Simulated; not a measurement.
**Collinear magnetic orders of FeH2O2**

Wanted: the moments of FeH2O2 and the energy of each order that was tried.

Calculated with an electronic-structure code; LDA with U = 4.5 eV on Fe d; plane-wave spin-polarised DFT, collinear, default PAW files, self-consistent single point.

### 1. The structure

It takes space group P-3m1 (No. 164, trigonal). The conventional cell has a = 3.243 Å, b = 3.243 Å, c = 4.486 Å, α = 90.00°, β = 90.00°, γ = 120.00°. Fe has 6 O at 2.13 Å nearest. Nearest to H lie 1 O at 0.97 Å. O has 1 H at 0.97 Å and 3 Fe at 2.13 Å nearest. Farther neighbours and most contacts between anions are not listed.

### 2. Order 1, typed as ferro +

The first start has every moment pointing the same way.

input.yaml

```yaml
crystal:
  lattice:
    - [3.2433433422, 0.0, 0.0]
    - [-1.6216716711, 2.8088177275, 0.0]
    - [0.0, 0.0, 4.4856041235]
  atoms:
    - { symbol: Fe, position: [0.0, 0.0, 0.0], spin: 4.0 }
    - { symbol: H, position: [0.33333333, 0.66666667, 0.55685685] }
    - { symbol: H, position: [0.66666667, 0.33333333, 0.44314315] }
    - { symbol: O, position: [0.33333333, 0.66666667, 0.77231656] }
    - { symbol: O, position: [0.66666667, 0.33333333, 0.22768344] }
magnetization:
  spin_polarized: true
kpoints:
  mp_grid: { grid: [10, 10, 6] }
hamiltonian:
  xc: lda
  hubbard:
    sites: [{ species: Fe, l: d, u_eff: 4.5 }]
    projectors: ortho-atomic
scf:
  occupations: { method: fermi_dirac, width: 0.1 }
checkpoint:
  write: ground.run
  compress: false
  write_wavefunctions: false
  write_every: 100000
```

Started as:

```console
$ dft run input.yaml --threads 4 --pin off --max-ram 8192MiB --backend cpu --events-out ev --progress --plain --runs-dir out
```

Numbers of over 12 decimals in the logs are rounded to 6 here.

Output:

```text
Engine: dft, aarch64-unknown-linux-gnu
Pseudopotentials: kind: paw
Pseudopotential: Fe, paw, valence charge 16, recommended cutoff 420 eV (normal), Fe.paw
Pseudopotential: H, paw, valence charge 1, recommended cutoff 420 eV (normal), H.paw
Pseudopotential: O, paw, valence charge 6, recommended cutoff 420 eV (normal), O.paw
Functional definition: SPW92
  exchange = slater_x
  correlation = pw_c
Crystal: 5 atoms, lattice volume = 40.864 Å³
Basis set: ecut = 420 eV, 795 PW (Γ)
Bands: 22, of which v1, the nominal top of the filled ones, is band 15 counted from 1 (14 counted from 0)
Symmetry: 12 space group operations
Space group: P-3m1 (ITA 164), of the structure as read, at distance tolerance 3.4e-5 Å
Magnetic group: BNS 164.85 (UNI 1315), of the structure as read, at distance tolerance 3.4e-5 Å
k-points: 72 of 600
Non-local potential: Fe, projectors of the file, l = 0: 3, l = 1: 2, l = 2: 3, l = 3: 1
Non-local potential: H, projectors of the file, l = 0: 2, l = 1: 1
Non-local potential: O, projectors of the file, l = 0: 2, l = 1: 2, l = 2: 1
PAW form: soft (Blöchl's): semilocal exchange-correlation on the pseudo side does not see the compensation charge
PAW frozen core: Fe, regenerated for the run's functional, and the local potential with it (the file was generated under x = pbe(κ = 0.804, μ = 0.219515), c = pbe(β = 0.066725))
PAW frozen core: O, regenerated for the run's functional, and the local potential with it (the file was generated under x = pbe(κ = 0.804, μ = 0.219515), c = pbe(β = 0.066725))
PAW one-centre angular grid: Fe, 590 points (default); XC on 64 Gauss nodes
PAW one-centre angular grid: H, 110 points (default); XC on 64 Gauss nodes
PAW one-centre angular grid: O, 110 points (default); XC on 64 Gauss nodes
Initial density: superposition of atomic densities (chi_scale 0.1, normalization cell, long waves kept (reshape's long-wave potential 0.09 eV rms))
Starting moments: Σ|m| = 4 μB on 1 of 5 sites
Initial wavefunctions: pseudopotential atomic-orbital guess
Functional: x = slater, c = lda
SCF iter   1: F=—  HF=-5562.986894 eV  |F-HF|=—  |Δ(HF+E_count)|=         —  Δρ=2.48e-1 (↑8.09e-2 ↓2.48e-1)  dr2=4.43e1  dr2_m=3.01e0  M=2.474 μB ∫|m|=2.474 μB  β_m=0.30  ethr=3.10e-3  ⟨swp⟩=5.0  Hψ=12691  notcnv=0
preconditioner: auto → none  [metal: Δε(μ)=0.007 eV  Ē_g=14.560 eV  σ=0.100 eV  W_gap=0.02  n_scr=8 (ndim 8)  ℏωp=27.2 eV  f_vac=0.000  D(μ)=5.81/eV (n_scr^D=96)  sad-step TF]
SCF iter   2: F=—  HF=-5559.534417 eV  |F-HF|=—  |Δ(HF+E_count)|=    3.45e0  Δρ=5.55e-2 (↑5.55e-2 ↓5.54e-2)  dr2=3.24e0  dr2_m=3.76e-1  M=4.000 μB ∫|m|=4.001 μB  β_m=1.00  ethr=3.10e-3  ⟨swp⟩=3.5  Hψ=8594  notcnv=0  defer=144
SCF iter   3: F=—  HF=-5558.713679 eV  |F-HF|=—  |Δ(HF+E_count)|=   8.21e-1  Δρ=3.89e-2 (↑2.38e-2 ↓3.89e-2)  dr2=5.68e-1  dr2_m=6.29e-2  M=4.000 μB ∫|m|=4.016 μB  β_m=1.00  ethr=3.10e-3  ⟨swp⟩=2.4  Hψ=6655  notcnv=0  defer=123
SCF iter   4: F=—  HF=-5559.088190 eV  |F-HF|=—  |Δ(HF+E_count)|=   3.75e-1  Δρ=2.18e-2 (↑1.72e-2 ↓2.18e-2)  dr2=1.73e-1  dr2_m=4.72e-3  M=4.000 μB ∫|m|=4.023 μB  β_m=0.30  ethr=1.89e-3  ⟨swp⟩=2.1  Hψ=5892  notcnv=0  defer=118
Mixer restart at iter 4: flushing history
spin-set hold released at iteration 4 (site moments contracting): the magnetisation degrees of freedom join the quasi-Newton model from the next iteration; the mixer history was flushed
SCF iter   5: F=—  HF=-5559.442247 eV  |F-HF|=—  |Δ(HF+E_count)|=   3.54e-1  Δρ=1.61e-2 (↑1.15e-2 ↓1.61e-2)  dr2=8.10e-2  dr2_m=4.34e-3  M=4.000 μB ∫|m|=4.020 μB  β_m=0.65  ethr=5.76e-4  ⟨swp⟩=2.0  Hψ=3717  notcnv=0  defer=118
SCF iter   6: F=—  HF=-5559.877370 eV  |F-HF|=—  |Δ(HF+E_count)|=   4.35e-1  Δρ=7.02e-3 (↑7.02e-3 ↓6.71e-3)  dr2=5.92e-2  dr2_m=1.29e-4  M=4.000 μB ∫|m|=4.010 μB  β_m=0.54  ethr=2.70e-4  ⟨swp⟩=2.1  Hψ=7155  notcnv=0  defer=121
SCF iter   7: F=—  HF=-5559.862056 eV  |F-HF|=—  |Δ(HF+E_count)|=   1.53e-2  Δρ=2.43e-3 (↑1.69e-3 ↓2.43e-3)  dr2=4.63e-3  dr2_m=2.24e-4  M=4.000 μB ∫|m|=4.011 μB  β_m=0.54  ethr=1.97e-4  ⟨swp⟩=2.4  Hψ=6071  notcnv=0  defer=176
SCF iter   8: F=—  HF=-5559.861048 eV  |F-HF|=—  |Δ(HF+E_count)|=   1.01e-3  Δρ=7.63e-4 (↑2.68e-4 ↓7.63e-4)  dr2=2.51e-4  dr2_m=5.08e-5  M=4.000 μB ∫|m|=4.011 μB  β_m=0.53  ethr=1.54e-5  ⟨swp⟩=2.1  Hψ=4063  notcnv=0  defer=176
SCF iter   9: F=—  HF=-5559.861026 eV  |F-HF|=—  |Δ(HF+E_count)|=   2.20e-5  Δρ=2.79e-4 (↑2.21e-4 ↓2.79e-4)  dr2=2.84e-5  dr2_m=1.32e-5  M=4.000 μB ∫|m|=4.010 μB  β_m=0.54  ethr=8.37e-7  ⟨swp⟩=2.1  Hψ=4909  notcnv=0  defer=176
SCF iter  10: F=—  HF=-5559.861046 eV  |F-HF|=—  |Δ(HF+E_count)|=   2.02e-5  Δρ=8.55e-5 (↑6.98e-5 ↓8.55e-5)  dr2=2.60e-7  dr2_m=2.16e-6  M=4.000 μB ∫|m|=4.010 μB  β_m=0.74  ethr=9.47e-8  ⟨swp⟩=2.5  Hψ=4540  notcnv=0  defer=176
SCF iter  11: F=—  HF=-5559.861047 eV  |F-HF|=—  |Δ(HF+E_count)|=   1.42e-6  Δρ=2.25e-5 (↑2.25e-5 ↓2.11e-5)  dr2=3.89e-7  dr2_m=1.34e-7  M=4.000 μB ∫|m|=4.010 μB  β_m=0.68  ethr=3.33e-10  ⟨swp⟩=3.1  Hψ=7920  notcnv=0
SCF iter  12: F=-5559.861047 eV  HF=-5559.861047 eV  |F-HF|=4.25e-9  |Δ(HF+E_count)|=   9.54e-8  Δρ=4.26e-6 (↑4.26e-6 ↓3.63e-6)  dr2=3.84e-9  dr2_m=4.27e-9  M=4.000 μB ∫|m|=4.010 μB  ethr=3.33e-10  ⟨swp⟩=1.0  Hψ=8021  notcnv=0
SCF 1 converged in 12 iterations: F = -5559.861047 eV  dr2 = 3.84e-9
  greatest PAW one-centre occupation: 1.006 electrons in one spin orbital (limit 2), on the Fe atom at site 0 (counted from 0), in its partial waves of l = 1
Symmetry: 4 space group operations
k-points: 172 of 600
Initial density: read from a saved state, or passed on in memory by an earlier SCF of this step, an earlier step, the calling program or the single point that the run made first
Starting moments: Σ|m| = 4 μB on 1 of 5 sites; this step starts from the density that it was given
Initial wavefunctions: those read from a saved state, or passed on in memory by an earlier step or the calling program
iter 1 solved again at ethr=1.27e-11 eV; its pass at ethr=3.33e-6 eV (dr2=3.81e-9 eV) is discarded
SCF iter   1: F=—  HF=-5559.861047 eV  |F-HF|=—  |Δ(HF+E_count)|=         —  Δρ=4.21e-6 (↑4.21e-6 ↓3.63e-6)  dr2=3.81e-9  dr2_m=4.21e-9  M=4.000 μB ∫|m|=4.010 μB  ethr=1.27e-11  ⟨swp⟩=1.0  Hψ=40518  notcnv=0
preconditioner: auto → none  [insulator: Δε(μ)=2.173 eV  Ē_g=14.556 eV  σ=0.100 eV  W_gap=1.00  n_scr=8 (ndim 8)  ℏωp=27.2 eV  f_vac=0.030  D(μ)=0.00/eV (n_scr^D=0)  ε∞_Penn≈4.5]
SCF iter   2: F=—  HF=-5559.861048 eV  |F-HF|=—  |Δ(HF+E_count)|=   2.44e-7  Δρ=3.75e-5 (↑2.89e-5 ↓3.75e-5)  dr2=1.45e-6  dr2_m=1.11e-8  M=4.000 μB ∫|m|=4.010 μB  ethr=3.33e-6  ⟨swp⟩=1.0  Hψ=28322  notcnv=0
SCF iter   3: F=-5559.861047 eV  HF=-5559.861047 eV  |F-HF|=1.14e-8  |Δ(HF+E_count)|=   2.41e-7  Δρ=4.46e-6 (↑4.46e-6 ↓3.03e-6)  dr2=1.23e-8  dr2_m=4.73e-10  M=4.000 μB ∫|m|=4.010 μB  ethr=3.33e-10  ⟨swp⟩=1.2  Hψ=16590  notcnv=0
an SCF along what the orbitals of the run's state read of its open shells (or to have them read: on a GPU, or by another smearing), with 8 of the crystal's symmetry operations given up (172 k-points in place of 72), reached no lower state that the run goes on to. This is no proof of a minimum
SCF converged after 12 iterations
Magnetization: 4.0000 μB (17.0000 up, 13.0000 down)
Absolute magnetization: 4.0099 μB (∫|ρ↑−ρ↓|, with the PAW one-centre terms)
Spin contamination: 0.0060 ħ² per cell (⟨S²⟩ above its minimum at these occupations)
Per-site moments (μB) at R_I (Å): [(3.463081, 0.879842), (0.00125521, 0.398668), (0.00125521, 0.398668), (0.040832, 0.398668), (0.040832, 0.398668)]
Free energy (F): -5559.861047 eV
Harris-Foulkes:  -5559.861047 eV  (|F-HF|=4.25e-9)
Internal energy: -5559.861047 eV  (E = F + TS)
E sigma→0 (E₀):  -5559.861047 eV
Entropy (-TS):   -0.000001 eV (-0.000 meV/atom)
Fermi energy:    7.931346 eV
--- Per-component energies (eV) ---
  E_band       = -429.728991
  E_kinetic    = 715.316799
  E_local      = -3914.332331  (includes V_loc(G=0)·N_el)
  E_nonlocal   = 340.231010
  E_hartree    = 1588.379224
  E_xc         = -274.153721
  E_vxc        = -353.789874  (∫ρ·V_xc dr)
  E_hubbard    = 0.710360  (on-site DFT+U / exact-exchange correction)
  E_vhub       = -12.722052  (the Hubbard potential's part of the band-sum identity)
  E_paw        = -1606.893255  (= ΣΔE_a)
  E_vpaw       = -381.195876  (= ΣTr[D̂ρ^β])
  E_aug_tail   = 0.003392  (compensation charges beyond the density's cutoff)
  E_ewald      = -2409.717904
  E_core_change = 0.595379  (= ΣΔE_core)
  E_smearing   = -0.000001  (= −TS)
  E_closure    = 0.000000  (closes the sum)
  Σ components = -5559.861047   (vs F -5559.861047, Δ=0.00e0)
Occupation matrices written to <dir>
```

The job ended after 16 s (4 threads of Arm Neoverse V1, shared host; peak memory 0.97 GiB).

Site moment by atom:

```csv
atom,site moment (μB)
Fe1,3.46
H2,0.00
H3,0.00
O4,0.04
O5,0.04
```

The run ends ferromagnetic, with moments up to 3.46 μB.

### 3. Order 2, typed as antiferro q=(0,1/2,1/2) +−

Wavevectors q are in fractions of the reciprocal vectors of the first cell as typed.

Now an order with opposed moments, at the same cutoff and smearing.

The shells start from the occupation matrices of the lowest run so far, in the hope that the orders share one orbital state.

This order needs a doubled cell of 10 atoms.

input.yaml

```yaml
crystal:
  lattice:
    - [3.2433433422, 0.0, 0.0]
    - [-3.2433433422, 5.617635455, 0.0]
    - [-1.6216716711, 2.8088177275, 4.4856041235]
  atoms:
    - { symbol: Fe, position: [0.0, 0.0, 0.0], spin: 4.0 }
    - { symbol: Fe, position: [0.0, 0.5, 0.0], spin: -4.0 }
    - { symbol: H, position: [0.33333333, 0.05490491, 0.55685685] }
    - { symbol: H, position: [0.33333333, 0.55490491, 0.55685685] }
    - { symbol: H, position: [0.66666667, 0.94509509, 0.44314315] }
    - { symbol: H, position: [0.66666667, 0.44509509, 0.44314315] }
    - { symbol: O, position: [0.33333333, 0.947175055, 0.77231656] }
    - { symbol: O, position: [0.33333333, 0.447175055, 0.77231656] }
    - { symbol: O, position: [0.66666667, 0.052824945, 0.22768344] }
    - { symbol: O, position: [0.66666667, 0.552824945, 0.22768344] }
magnetization:
  spin_polarized: true
kpoints:
  mp_grid: { grid: [9, 9, 9] }
hamiltonian:
  xc: lda
  hubbard:
    occupation_matrices:
      a0_more:
        matrix:
          - [0.9958, 0.0, 0.0, 0.0, 0.0]
          - [0.0, 0.9971, 0.0, 0.0, 0.001]
          - [0.0, 0.0, 0.9971, 0.001, 0.0]
          - [0.0, 0.0, 0.001, 0.9969, 0.0]
          - [0.0, 0.001, 0.0, 0.0, 0.9969]
      a0_less:
        matrix:
          - [0.9818, 0.0, 0.0, 0.0, 0.0]
          - [0.0, 0.0861, 0.0, 0.0, -0.0477]
          - [0.0, 0.0, 0.0861, -0.0477, 0.0]
          - [0.0, 0.0, -0.0477, 0.073, 0.0]
          - [0.0, -0.0477, 0.0, 0.0, 0.073]
    sites:
      - { site: 0, l: d, u_eff: 4.5, starting_ns: [{ spin: up, occupation_matrix: a0_more }, { spin: down, occupation_matrix: a0_less }] }
      - { site: 1, l: d, u_eff: 4.5, starting_ns: [{ spin: up, occupation_matrix: a0_less }, { spin: down, occupation_matrix: a0_more }] }
    projectors: ortho-atomic
scf:
  occupations: { method: fermi_dirac, width: 0.1 }
  lower_state_search: "off"
checkpoint:
  write: ground.run
  compress: false
  write_wavefunctions: false
  write_every: 100000
```

Output:

```text
[...]
Crystal: 10 atoms, lattice volume = 81.727 Å³
Basis set: ecut = 420 eV, 1583 PW (Γ)
Bands: 44, of which v1, the nominal top of the filled ones, is band 30 counted from 1 (29 counted from 0)
Symmetry: 4 space group operations
[...]
k-points: 205 of 729
[...]
Starting moments: Σ|m| = 8 μB on 2 of 10 sites
Starting magnetic order: antiferromagnet; a translation exchanges its spin sublattices: spin-degenerate at every k-point
[...]
the translation (0, 0.5, 0) carries every atom to within crystal.symmetry.tolerance of an atom of its element with the starting moment reversed, but both spin channels are solved: the dense FFT box has an odd point count along it
SCF iter   1: F=—  HF=-11127.873986 eV  |F-HF|=—  |Δ(HF+E_count)|=         —  Δρ=1.32e-1 (↑1.32e-1 ↓1.32e-1)  dr2=4.74e1  dr2_m=1.95e0  M=0.000 μB ∫|m|=6.284 μB  β_m=0.30  ethr=3.10e-3  ⟨swp⟩=5.2  Hψ=66246  notcnv=0  defer=193
[...]
spin=Collinear: Kerker preconditioning applied to the charge; magnetization (m = ρ↑ − ρ↓) channel mixes plain (no charge-response kernel on spin).
SCF iter   2: F=—  HF=-11121.320004 eV  |F-HF|=—  |Δ(HF+E_count)|=    6.55e0  Δρ=5.16e-2 (↑5.16e-2 ↓5.16e-2)  dr2=6.31e0  dr2_m=6.22e-1  M=0.000 μB ∫|m|=7.596 μB  β_m=1.00  ethr=3.10e-3  ⟨swp⟩=3.5  Hψ=42443  notcnv=0  defer=1348
[...]
spin=Collinear: Resta preconditioning applied to the charge; magnetization (m = ρ↑ − ρ↓) channel mixes plain (no charge-response kernel on spin).
SCF iter   3: F=—  HF=-11120.155102 eV  |F-HF|=—  |Δ(HF+E_count)|=    1.16e0  Δρ=2.70e-2 (↑2.70e-2 ↓2.70e-2)  dr2=2.59e0  dr2_m=1.24e-2  M=-0.000 μB ∫|m|=7.647 μB  β_m=1.00  ethr=3.10e-3  ⟨swp⟩=2.9  Hψ=33892  notcnv=0  defer=1284
[...]
SCF iter  21: F=-11119.720934 eV  HF=-11119.720934 eV  |F-HF|=3.36e-9  |Δ(HF+E_count)|=   3.75e-8  Δρ=1.67e-6 (↑1.64e-6 ↓1.67e-6)  dr2=6.88e-9  dr2_m=1.79e-10  M=-0.000 μB ∫|m|=7.735 μB  ethr=1.67e-10  ⟨swp⟩=3.0  Hψ=36062  notcnv=0
SCF 1 converged in 21 iterations: F = -11119.720934 eV  dr2 = 6.88e-9
[...]
SCF converged after 21 iterations
Magnetization: -0.0000 μB (30.0000 up, 30.0000 down)
Absolute magnetization: 7.7365 μB (∫|ρ↑−ρ↓|, with the PAW one-centre terms)
[...]
Per-site moments (μB) at R_I (Å): [(3.453733, 0.879842), (-3.453733, 0.879842), (0.000361125, 0.398668), (-0.000360995, 0.398668), (0.000361125, 0.398668), (-0.000360995, 0.398668), (0.013994, 0.398668), (-0.013994, 0.398668), (0.013994, 0.398668), (-0.013994, 0.398668)]
Free energy (F): -11119.720934 eV
[...]
Internal energy: -11119.720934 eV  (E = F + TS)
E sigma→0 (E₀):  -11119.720934 eV
Entropy (-TS):   -0.000001 eV (-0.000 meV/atom)
Fermi energy:    7.995666 eV
[...]
--- Specified on-site occupations, and those of the state reported ---
  electrons in the specified blocks: 12.5676 specified, 12.5759 found
  site 1 (l=d) ↑: largest change of an orbital's occupation 0.0375; electrons 1.3000 specified, 1.3041 found; spectral distance 0.0023
  site 0 (l=d) ↓: largest change of an orbital's occupation 0.0375; electrons 1.3000 specified, 1.3041 found; spectral distance 0.0023
[...]
Occupation matrices written to <dir>
```

Run time: 46 s. Hardware: 4 threads; peak memory 1.3 GiB.

Site moment by atom:

```csv
atom,site moment (μB)
Fe1,3.45
Fe2,-3.45
H3,0.00
H4,0.00
H5,0.00
H6,0.00
O7,0.01
O8,-0.01
O9,0.01
O10,-0.01
```

The run ends antiferromagnetic, with moments up to 3.45 μB, 0.116 meV an atom above the first run in free energy.

### 4. Start 3: antiferro q=(0,1/2,0) +−

The density is converged from the given moments; the state reached depends on that start.

To compare like with like, the orbital state of the lowest run so far is carried over.

The cell is doubled to 10 atoms to hold this order.

This run holds the same structure in another cell (c 5.535 → 4.486 Å, α 54.1 → 90.0°, β 107.0 → 90.0°).

input.yaml, the sections that differ from step 3:

```yaml
crystal:
  lattice:
    - [3.2433433422, 0.0, 0.0]
    - [-3.2433433422, 5.617635455, 0.0]
    - [0.0, 0.0, 4.4856041235]
  atoms:
    - { symbol: Fe, position: [0.0, 0.0, 0.0], spin: 4.0 }
    - { symbol: Fe, position: [0.0, 0.5, 0.0], spin: -4.0 }
    - { symbol: H, position: [0.33333333, 0.333333335, 0.55685685] }
    - { symbol: H, position: [0.33333333, 0.833333335, 0.55685685] }
    - { symbol: H, position: [0.66666667, 0.166666665, 0.44314315] }
    - { symbol: H, position: [0.66666667, 0.666666665, 0.44314315] }
    - { symbol: O, position: [0.33333333, 0.333333335, 0.77231656] }
    - { symbol: O, position: [0.33333333, 0.833333335, 0.77231656] }
    - { symbol: O, position: [0.66666667, 0.166666665, 0.22768344] }
    - { symbol: O, position: [0.66666667, 0.666666665, 0.22768344] }
kpoints:
  mp_grid: { grid: [10, 5, 6] }
# magnetization, hamiltonian, scf, checkpoint: as in step 3
```

Output:

```text
[...]
Crystal: 10 atoms, lattice volume = 81.727 Å³
Basis set: ecut = 420 eV, 1595 PW (Γ)
Bands: 44, of which v1, the nominal top of the filled ones, is band 30 counted from 1 (29 counted from 0)
Symmetry: 4 space group operations
[...]
k-points: 96 of 300
[...]
Starting moments: Σ|m| = 8 μB on 2 of 10 sites
[...]
Free energy (F): -11119.721818 eV
[...]
Internal energy: -11119.721817 eV  (E = F + TS)
E sigma→0 (E₀):  -11119.721817 eV
Entropy (-TS):   -0.000001 eV (-0.000 meV/atom)
Fermi energy:    7.981417 eV
[...]
--- Specified on-site occupations, and those of the state reported ---
  electrons in the specified blocks: 12.5676 specified, 12.5761 found
[...]
Occupation matrices written to <dir>
[key lines of the parts left out:]
SCF converged after 22 iterations
Magnetization: -0.0000 μB (30.0000 up, 30.0000 down)
```

Wall time 28 s (4 threads); peak memory 0.82 GiB; 1.7 min of CPU time.

Site moment by atom:

```csv
atom,site moment (μB)
Fe1,3.45
Fe2,-3.45
H3,0.00
H4,0.00
H5,0.00
H6,0.00
O7,-0.01
O8,0.01
O9,0.01
O10,-0.01
```

The run ends antiferromagnetic, with moments up to 3.45 μB.

### 5. Order 4, typed as antiferro q=(0,0,1/2) +−

A self-consistent run from these starting moments shows which magnetic state they lead to.

The shells start from the occupation matrices of the lowest run so far, in the hope that the orders share one orbital state.

This order needs a doubled cell of 10 atoms.

This run holds the same structure in another cell (b 6.487 → 3.243 Å, c 4.486 → 8.971 Å).

input.yaml, the sections that differ from step 4:

```yaml
crystal:
  lattice:
    - [3.2433433422, 0.0, 0.0]
    - [-1.6216716711, 2.8088177275, 0.0]
    - [0.0, 0.0, 8.971208247]
  atoms:
    - { symbol: Fe, position: [0.0, 0.0, 0.0], spin: 4.0 }
    - { symbol: Fe, position: [0.0, 0.0, 0.5], spin: -4.0 }
    - { symbol: H, position: [0.33333333, 0.66666667, 0.278428425] }
    - { symbol: H, position: [0.33333333, 0.66666667, 0.778428425] }
    - { symbol: H, position: [0.66666667, 0.33333333, 0.221571575] }
    - { symbol: H, position: [0.66666667, 0.33333333, 0.721571575] }
    - { symbol: O, position: [0.33333333, 0.66666667, 0.38615828] }
    - { symbol: O, position: [0.33333333, 0.66666667, 0.88615828] }
    - { symbol: O, position: [0.66666667, 0.33333333, 0.11384172] }
    - { symbol: O, position: [0.66666667, 0.33333333, 0.61384172] }
kpoints:
  mp_grid: { grid: [10, 10, 3] }
# magnetization, hamiltonian, scf, checkpoint: as in step 4
```

Output:

```text
[...]
Crystal: 10 atoms, lattice volume = 81.727 Å³
Basis set: ecut = 420 eV, 1625 PW (Γ)
Bands: 44, of which v1, the nominal top of the filled ones, is band 30 counted from 1 (29 counted from 0)
Symmetry: 12 space group operations
[...]
k-points: 36 of 300
[...]
Starting moments: Σ|m| = 8 μB on 2 of 10 sites
[...]
Free energy (F): -11119.724947 eV
[...]
Internal energy: -11119.724946 eV  (E = F + TS)
E sigma→0 (E₀):  -11119.724947 eV
Entropy (-TS):   -0.000001 eV (-0.000 meV/atom)
Fermi energy:    7.981349 eV
[...]
--- Specified on-site occupations, and those of the state reported ---
  electrons in the specified blocks: 12.5676 specified, 12.5723 found
[...]
Occupation matrices written to <dir>
[key lines of the parts left out:]
SCF converged after 13 iterations
Magnetization: 0.0000 μB (30.0000 up, 30.0000 down)
```

Elapsed: 3.2 s, on 4 threads; peak memory 0.53 GiB; 11 s of CPU time.

The run ends antiferromagnetic, with moments up to 3.46 μB, 0.285 meV an atom below the first run in free energy.

(Continued in part 2 of 2.)

[Logs and program files are shortened in this print: banners, set-up blocks, solver, clock and traceback lines can be left out without a mark of their own.]

[Logs are printed without paths, hosts, clocks, repeated set-up lines and the standing remarks that a program may print on its own settings, such as how far it seeks lower states.]

[Hosts, paths, dates, database ids (printed as entryN), source tags and the programs' standing remarks are cut or masked in the printed files.]

[Where a cell is said to come from a database of computed structures, the database is the Materials Project.]
